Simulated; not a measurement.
```cif
data_tmcusn
_symmetry_space_group_name_H-M 'P6_3/mmc'
_symmetry_Int_Tables_number 194
_cell_length_a 4.4574
_cell_length_b 4.4574
_cell_length_c 7.2786
_cell_angle_alpha 90.000
_cell_angle_beta 90.000
_cell_angle_gamma 120.000
_cell_volume 125.24
loop_
_atom_site_label
_atom_site_type_symbol
_atom_site_symmetry_multiplicity
_atom_site_Wyckoff_symbol
_atom_site_fract_x
_atom_site_fract_y
_atom_site_fract_z
_atom_site_occupancy
Tm1 Tm 2 a 0.00000 0.00000 0.50000 1
Sn1 Sn 2 d 0.33333 0.66667 0.75000 1
Cu1 Cu 2 c 0.33333 0.66667 0.25000 1
_calc_subject 'TmCuSn: spectral function in the small cell's zone'
_calc_method 'DFT, LDA+U, plane-wave PAW, default files, scalar-relativistic'
_calc_program 'unnamed code'
_calc_settings_of_one_run 'cutoff 420 eV, 12×12×6 k-mesh, Fermi-Dirac occupations, smearing width 0.05 eV, collinear spin, photon energies (21.2, 150, 1486.7, 5950, 9251.7) eV, gaussian fwhm 0.15 eV, lorentzian fwhm at zero 0.05 eV, sample temperature 300 K, light unpolarised, analyser angle 60 deg from the beam (unpolarised) or the polarisation (linear), emission gaussian fwhm 0.8 eV, DOS k mesh 12×12×8, DOS method tetrahedron, spectral half width 0.05 eV, supercell matrix ([1, 0, 0], [0, 1, 0], [0, 0, 2]), paw, starting moments 2 2 0 0 0.6 0.6 μB'
_calc_cost '2 runs, 24 min in all on 4 threads of Intel Xeon Platinum 8559C (Emerald Rapids), shared host (the runs of this entry)'
_calc_notes 'In doubt: a part-filled 4f shell, where there is one, can sit in one of many states, so energies may not be the lowest and differences between runs may mislead; derivatives with an open 4f shell can jump between states, which bears on forces and vibrations. The run is spin-polarised, with a total moment of 2.10 μB a cell (absolute 2.14). The program’s warnings: filled band counts differ across k points, moment headroom below auto and open shell order in doubt. At 1486.7 eV the valence spectrum has its highest listed peaks within 13 eV at 1.0 eV (Tm 4f), 1.3 eV (Tm 4f), 1.9 eV (Tm 4f) and 2.9 eV (Tm 4f), and the deeper Sn 4d line at 20.7 eV is higher still (without the spin–orbit splitting that a measurement shows). Band theory can’t give the multiplets or the screened and unscreened peaks that open f shells show in photoemission, so the f part is a rough guide. Spin–orbit coupling is left out, which matters for the heavy atoms here.'
_calc_least_gap_of_the_main_run_on_its_meshes_and_path 'under 0.05 eV or none'
_calc_weight_of_the_stored_levels_near_the_edges_6_ev_each_way_at_most_held_by_levels_of_under_half_a_state '7 %, in 4.1 levels a point'
_calc_strongest_listed_peak_within_13_ev_of_the_zero_at_1486p7_ev '1.9 eV binding, mostly Tm 4f'
_calc_strongest_listed_peak_within_13_ev_of_the_zero_at_21p2_ev '2.9 eV binding, mostly Cu 3d'
_calc_tm_4f_centre_of_the_filled_part '-1.62 eV (12.9 states an atom)'
```

[Logs are printed without paths, hosts, clocks, repeated set-up lines and the standing remarks that a program may print on its own settings, such as how far it seeks lower states.]

[Hosts, paths, dates, database ids (printed as entryN), source tags and the programs' standing remarks are cut or masked in the printed files.]

[Maps of the electrostatic potential energy from the program leave out the sawtooth potential of an applied field or a dipole correction, so their vacuum need not be flat; work functions include it.]
